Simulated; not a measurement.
# Angle-resolved view of bilayer SnO, part 3 of 3

How far below the vacuum do the levels of bilayer SnO lie, and where along the normal do they sit?

DFT, PBEsol, plane-wave PAW, default files, scalar-relativistic (the session's first sound run).

So far, ionisation potential, upper face (eV): step 2 (relaxation) 4.53.

## (3) Layer-resolved bands, DOS and potential (continued)

Shapes are the site's partial DOS without matrix elements, which overweights lines from ligand s bands. Emission peaks, by row:

```tsv
line	energy (eV)	height (%)
O K	-7.814	46.53
O K	-7.264	27.18
O K	-5.464	90.54
O K	-4.914	84.7
O K	-4.214	81
O K	-3.764	92.74
O K	-3.214	100
O K	-1.514	78.58
O K, E along x	-21.16	6.835
O K, E along x	-7.964	50.03
O K, E along x	-7.214	32.83
O K, E along x	-5.514	79.01
O K, E along x	-4.914	65.82
O K, E along x	-3.714	95.98
O K, E along x	-3.214	110.5
O K, E along x	-1.714	85.12
O K, E along y	-8.014	50.36
O K, E along y	-5.914	76.75
O K, E along y	-5.514	77.61
O K, E along y	-4.914	66.46
O K, E along y	-3.714	83.94
O K, E along y	-3.214	102.8
O K, E along y	-2.714	77.24
O K, E along y	-1.714	105.2
O K, E along z	-8.414	29.18
O K, E along z	-7.764	45.2
O K, E along z	-5.264	126.4
O K, E along z	-4.714	129.9
O K, E along z	-3.814	100.7
O K, E along z	-3.264	89.78
O K, E along z	-1.314	106.9
O K, E along z	-0.06371	17.46
```

Table of broadened DOS, unweighted empty DOS by E, zero at the valence-band maximum; read off at these points:

```tsv
E (eV)	broadened DOS, unweighted empty DOS (states/eV/cell)
-0.94	0
-0.74	0
-0.64	0
-0.44	0
-0.24	3.9e-5
-0.04	7.4e-4
0.06	0.00243
0.26	0.0158
0.46	0.0561
0.66	0.137
0.76	0.203
0.96	0.407
1.16	0.616
1.26	0.679
1.46	0.832
1.66	1.45
1.86	2.69
1.96	3.34
2.16	4.15
2.36	4.30
2.46	4.34
2.66	4.41
2.86	4.17
3.06	3.80
3.16	3.75
3.36	3.89
3.56	4.25
3.76	4.47
3.86	4.35
4.06	4.12
```

Recipe: projected DOS times atomic cross section and asymmetry factor (linear light, 0° from the polarisation), occupied states only, Fermi edge at 300 K, a Lorentzian width of 0.05 eV growing by 0 eV per eV of binding energy, and a resolution of 0.2 eV. Each atom is damped by exp[−depth/(λ cos θ)], θ = 60° from the normal, λ from the universal curve. Curves are cut 10 eV under the photon energy, above any shell that the free atom's threshold puts out of reach, or at the lower edge of the window: 11.2 eV at 21.2 eV, 23.5 eV at 150 eV, 23.5 eV at 1486.7 eV, 23.5 eV at 5414.7 eV and 23.5 eV at 9251.7 eV. Matrix elements of the solid and inelastic losses aren't modelled, nor non-dipole terms, which matter above 3 keV.

How the area divides among the shells (%):

```tsv
shell	21.2 eV	150 eV	1486.7 eV	5414.7 eV	9251.7 eV
Sn 5s	0.0	4.7	3.1	14.3	28.0
Sn 5p	9.3	0.9	1.7	4.7	6.5
Sn 4d	0.0	4.0	89.4	73.7	57.1
O 2s	0.0	35.8	5.3	7.1	8.3
O 2p	90.7	54.6	0.5	0.1	0.1
```

Regions along c: top from 13.4 to 19.2 Å, middle from 9.9 to 13.4 Å.

States with weight above 0.08 nearest the zero at S of the zone, within the window kept, -7.6 to 5.0 eV (levels that the program groups as degenerate share a row):

```tsv
E (eV)	weight, total	weight, top	weight, middle
-4.28	1.00	0.25	0.07
-4.28	1.00	0.66	0.07
-2.11	1.00	0.28	0.45
-2.11	1.00	0.28	0.45
-1.38	1.00	0.58	0.14
-1.38	1.00	0.28	0.14
2.12	1.00	0.83	0.05
2.12	1.00	0.11	0.05
3.34	1.00	0.24	0.52
3.34	1.00	0.24	0.52
```

States with weight above 0.08 nearest the zero at Γ of the zone, within the window kept, -7.6 to 5.0 eV (levels that the program groups as degenerate share a row):

```tsv
E (eV)	weight, total	weight, top	weight, middle
-3.13	1.00	0.41	0.19
-3.08	1.00	0.41	0.17
-1.79	1.00	0.49	0.06
-1.77	1.00	0.45	0.05
-1.40	1.00	0.39	0.21
-0.06	1.00	0.33	0.33
1.92	1.00	0.42	0.15
2.08	1.00	0.40	0.19
2.16	1.00	0.41	0.18
3.08	1.00	0.13	0.74
```

States with weight above 0.08 nearest the zero at N of the zone, within the window kept, -7.6 to 5.0 eV (levels that the program groups as degenerate share a row):

```tsv
E (eV)	weight, total	weight, top	weight, middle
-2.60	1.00	0.95	0.04
-2.60	1.00	0.00	0.04
-1.74	1.00	0.47	0.06
-1.47	1.00	0.44	0.12
-1.45	1.00	0.12	0.76
-1.35	1.00	0.90	0.04
-1.35	1.00	0.06	0.04
0.64	1.00	0.17	0.66
0.89	1.00	0.18	0.64
2.73	1.00	0.44	0.13
```

States with weight above 0.08 nearest the zero at P of the zone, within the window kept, -7.6 to 5.0 eV (levels that the program groups as degenerate share a row):

```tsv
E (eV)	weight, total	weight, top	weight, middle
-2.60	1.00	0.95	0.04
-2.60	1.00	0.00	0.04
-1.74	1.00	0.47	0.06
-1.47	1.00	0.44	0.12
-1.45	1.00	0.12	0.76
-1.35	1.00	0.90	0.04
-1.35	1.00	0.06	0.04
0.64	1.00	0.17	0.66
0.89	1.00	0.18	0.64
2.73	1.00	0.44	0.13
```

The largest force component on a free atom is 0.078 eV/Å. The relaxation held a dispersion term that this run leaves out, so the two needn't agree; the term doesn't enter the levels.

## (4) With spin–orbit coupling

This step: DFT, PBEsol, plane-wave PAW, default files, with spin-orbit coupling.

Spin–orbit coupling splits and shifts levels of heavy atoms, so the bands are solved again with spinors.

Contents of input.yaml:

```yaml
crystal:
  lattice:
    - [3.7986313322, 0.0, 0.0]
    - [0.507972433, 3.7645137808, 0.0]
    - [0.0, 0.0, 23.29552]
  atoms:
    - { symbol: Sn, position: [-0.0004640754, -0.0004640754, 0.6504677511] }
    - { symbol: O, position: [-0.0003435047, 0.4995995869, 0.6006329391] }
    - { symbol: O, position: [0.4995995869, -0.0003435047, 0.6006329391] }
    - { symbol: Sn, position: [0.4996935661, 0.4996935661, 0.5507920795] }
    - { symbol: Sn, position: [0.0003349876, 0.0003349876, 0.4506436256] }
    - { symbol: O, position: [1.0003909114, 0.5003467202, 0.4007977303] }
    - { symbol: O, position: [0.5003467202, 1.0003909114, 0.4007977303] }
    - { symbol: Sn, position: [0.5004418076, 0.5004418076, 0.350963345] }
kpoints:
  mp_grid: { grid: [8, 8, 1] }
  band_path:
    path:
      - [[0.5, 0.0, 0.0], [0.0, 0.0, 0.0], [0.5, 0.5, 0.0]]
      - [[0.5, -0.5, 0.0], [0.0, 0.0, 0.0]]
    npoints: 20
scf:
  occupations: { method: fermi_dirac, width: 0.02 }
  n_extra_bands: 20
hamiltonian:
  xc: pbesol
  pseudopotentials: { kind: paw_fr }
output:
  forces: true
  write_potential: true
  volumetric_format: []
  fatbands: true
magnetization:
  noncollinear: true
  spin_orbit: true
```

Started as:

```console
dft run input.yaml --threads 4 --pin off --max-ram 10240MiB --backend cpu --events-out ev --progress --plain --runs-dir out
```

Numbers of over 12 decimals in the logs are rounded to 6 here.

The program printed:

```text
[...]
non-collinear run that drives no moment, with spin-orbit: no starting moment large enough to seed its density (crystal.atoms[].spin), no starting occupations that ask for one, no magnetisation constraint and no magnetic field, so the semilocal B_xc is pinned to zero
Crystal: 8 atoms, lattice volume = 333.126 Å³
Basis set: ecut = 420 eV, 6569 PW (Γ), exchange–correlation on 54×54×320 points (8 copies of the dense FFT grid, shifted against one another)
Bands: 100, of which v1, the nominal top of the filled ones, is band 80 counted from 1 (79 counted from 0)
Symmetry: 2 space group operations + 2 with time reversal
[...]
k-points: 21 of 64 (time reversal used)
Projection manifold: j_resolved (fully-relativistic pseudo-atomic orbitals)
[...]
SCF iter   1: F=—  HF=-26057.153732 eV  |F-HF|=—  |Δ(HF+E_count)|=         —  Δρ=8.19e-2  dr2=2.72e1  dr2_m=0.00e0 (ungated)  ethr=3.10e-3  |M|=0.00e0 ∫|m|=0.00e0 μB  |m|>n=0.0e0 m-floor=0.0e0 τ_xc=0.0e0  β_m=0.30  ⟨swp⟩=7.2  Hψ=10879  notcnv=0  defer=97
[...]
spin=Noncollinear: Resta preconditioning applied to the charge; magnetization (m_x, m_y, m_z) channels mix plain (no charge-response kernel on spin).
SCF iter   2: F=—  HF=-26050.582789 eV  |F-HF|=—  |Δ(HF+E_count)|=    6.57e0  Δρ=2.30e-2  dr2=1.56e0  dr2_m=0.00e0 (ungated)  ethr=3.10e-3  |M|=0.00e0 ∫|m|=0.00e0 μB  |m|>n=0.0e0 m-floor=0.0e0 τ_xc=0.0e0  β_m=0.33  ⟨swp⟩=4.1  Hψ=4838  notcnv=0  defer=288
[...]
SCF iter  10: F=-26050.184283 eV  HF=-26050.184283 eV  |F-HF|=1.08e-8  |Δ(HF+E_count)|=   2.76e-7  Δρ=2.32e-6  dr2=1.97e-8  dr2_m=0.00e0 (ungated)  ethr=1.25e-10  |M|=0.00e0 ∫|m|=0.00e0 μB  |m|>n=0.0e0 m-floor=0.0e0 τ_xc=0.0e0  ⟨swp⟩=10.5  Hψ=16489  notcnv=0
SCF 1 converged in 10 iterations: F = -26050.184283 eV  dr2 = 1.97e-8
[...]
SCF converged after 10 iterations
Magnetization: |M| = 0.0000 μB,  M = (+0.0000, +0.0000, +0.0000) μB
Absolute magnetization: 0.0000 μB (∫|m|)
  site 0: m = (+0.0000, +0.0000, +0.0000) μB, |m| = 0.0000 μB  (R = 0.92 Å)
  site 1: m = (+0.0000, +0.0000, +0.0000) μB, |m| = 0.0000 μB  (R = 0.92 Å)
  site 2: m = (+0.0000, +0.0000, +0.0000) μB, |m| = 0.0000 μB  (R = 0.92 Å)
  site 3: m = (+0.0000, +0.0000, +0.0000) μB, |m| = 0.0000 μB  (R = 0.92 Å)
  site 4: m = (+0.0000, +0.0000, +0.0000) μB, |m| = 0.0000 μB  (R = 0.92 Å)
  site 5: m = (+0.0000, +0.0000, +0.0000) μB, |m| = 0.0000 μB  (R = 0.92 Å)
  site 6: m = (+0.0000, +0.0000, +0.0000) μB, |m| = 0.0000 μB  (R = 0.92 Å)
  site 7: m = (+0.0000, +0.0000, +0.0000) μB, |m| = 0.0000 μB  (R = 0.92 Å)
Free energy (F): -26050.184283 eV
[...]
Internal energy: -26050.184283 eV  (E = F + TS)
E sigma→0 (E₀):  -26050.184283 eV
Fermi energy:    1.769983 eV
[...]
--- Forces (eV/Å), atoms counted from 1 ---
  atom   1  Sn     0.00134557     0.00117620     0.07694400
  atom   2  O     -0.00051113     0.00121136     0.01147994
  atom   3  O      0.00113213    -0.00066853     0.01147994
  atom   4  Sn    -0.00085662    -0.00074880     0.02828548
  atom   5  Sn     0.00034372     0.00030046    -0.03012006
  atom   6  O     -0.00091341     0.00060559    -0.01064081
  atom   7  O      0.00047801    -0.00098618    -0.01064081
  atom   8  Sn    -0.00101813    -0.00088997    -0.07678627
  max |Σ_I F_I| component: 1.41e-6 eV/Å
--- Band table (eV; the first three rows and the last of 21) ---
  k-point 0: bands = [... 76 lower, 0.0382, 0.0382, 1.3794, 1.3794, 3.3468, 3.3468, 3.4921, 3.4921, ... 16 higher]
  k-point 1: bands = [... 76 lower, 0.0940, 0.0941, 1.4314, 1.4314, 3.4622, 3.4622, 3.8999, 3.9002, ... 16 higher]
  k-point 2: bands = [... 76 lower, 0.1701, 0.1702, 1.0525, 1.0525, 3.4160, 3.4160, 4.4587, 4.4593, ... 16 higher]
  k-point 20: bands = [... 76 lower, 0.0735, 0.0735, 0.0745, 0.0745, 2.0705, 2.0705, 2.3151, 2.3151, ... 16 higher]
```

Run time: 6.5 min. Hardware: 4 threads of Arm Neoverse V1, shared host; peak memory 3.1 GiB.

This step gave:

* free energy: -26050.1843 eV
* Fermi energy: 1.770 eV
* gap on the k-mesh: 0.6338 eV
* gap on the path: 0.628 eV
* least direct gap on the path: 1.889 eV
* valence top on path: 0.0058 eV
* ionisation potential, upper face: 4.489 eV
* upper vacuum level less the lowest empty level (Kohn–Sham affinity): 3.855 eV
* ionisation potential, lower face: 4.489 eV

Electronic bands along the path, in eV, zero at the valence-band maximum; v1 is the highest filled band, c1 the lowest empty one:

```tsv
point	v4	v3	v2	v1	c1	c2	c3	c4
S	-1.38	-1.38	-1.38	-1.38	2.12	2.12	2.12	2.12
halfway	-1.27	-1.27	-0.38	-0.38	1.98	1.98	3.02	3.02
Γ	-1.40	-1.40	-0.06	-0.06	1.91	1.91	2.06	2.06
halfway	-1.49	-1.49	-0.47	-0.47	2.28	2.28	2.59	2.59
N	-1.36	-1.36	-1.36	-1.36	0.63	0.63	0.88	0.88
jump to P	-1.36	-1.36	-1.36	-1.36	0.63	0.63	0.88	0.88
halfway	-1.15	-1.15	-1.00	-1.00	1.87	1.87	2.29	2.29
Γ	-1.40	-1.40	-0.06	-0.06	1.91	1.91	2.06	2.06
```

Side by side:

```tsv
quantity	this run	base run	difference
ionisation potential, upper face (eV)	4.4888	4.4832	0.00560
upper vacuum level less the lowest empty level (Kohn–Sham affinity) (eV)	3.8551	3.8435	0.0116
gap on the k-mesh (eV)	0.63378	0.63973	-0.00594
```

The path shows an indirect gap of 0.63 eV (valence top between Γ and N, conduction bottom at N). The least direct gap is 1.89 eV.

## (5) Outcome

| Quantity | Value |
| --- | --- |
| ionisation potential | 4.48 eV |
| electron affinity (Kohn–Sham) | 3.84 eV |

What this shows: The valence top of bilayer SnO lies 4.48 eV below the vacuum and the lowest empty level 3.84 eV without spin–orbit coupling (4.49 and 3.86 eV with it). The gap on the path is indirect, from a point between Γ and N to N; with spin–orbit coupling it is indirect, from a point between Γ and N to N, 0.63 eV. At 21.2 eV the valence spectrum has its highest listed peaks within 10.8 eV at 1.4 eV (O 2p), 3.2 eV (O 2p), 3.8 eV (O 2p), 4.9 eV (O 2p) and 5.4 eV (O 2p). At 1486.7 eV the valence spectrum has its highest listed peaks within 13 eV at 1.4 eV (Sn 5s), 5.6 eV (mixed, Sn 5p leading), 7.2 eV (Sn 5s), 7.8 eV (Sn 5s) and 8.5 eV (Sn 5s), and the deeper Sn 4d line at 21.1 eV is higher still (without the spin–orbit splitting that a measurement shows). The shell named is the one with most of the intensity, cross sections included, not always the one with most states there. In the main run, from 1486.7 eV towards hard X-rays the Sn 5s share grows by 25 points, as its cross section falls more slowly with photon energy than those of the shells it gains on. With spin-orbit coupling on, the ionisation potential stays within 0.02 eV. The in-plane lattice is the parent's, not this functional's own, and band edges are sensitive to such strain. Semilocal functionals put filled localised shells such as Sn 4d too near the top of the filled states. The affinity uses the Kohn–Sham gap, which is too small, so the true affinity is lower and the true ionisation potential usually higher.

[Logs are printed without paths, hosts, clocks, repeated set-up lines and the standing remarks that a program may print on its own settings, such as how far it seeks lower states.]

[Hosts, paths, dates, database ids (printed as entryN), source tags and the programs' standing remarks are cut or masked in the printed files.]

[Maps of the electrostatic potential energy from the program leave out the sawtooth potential of an applied field or a dipole correction, so their vacuum need not be flat; work functions include it.]
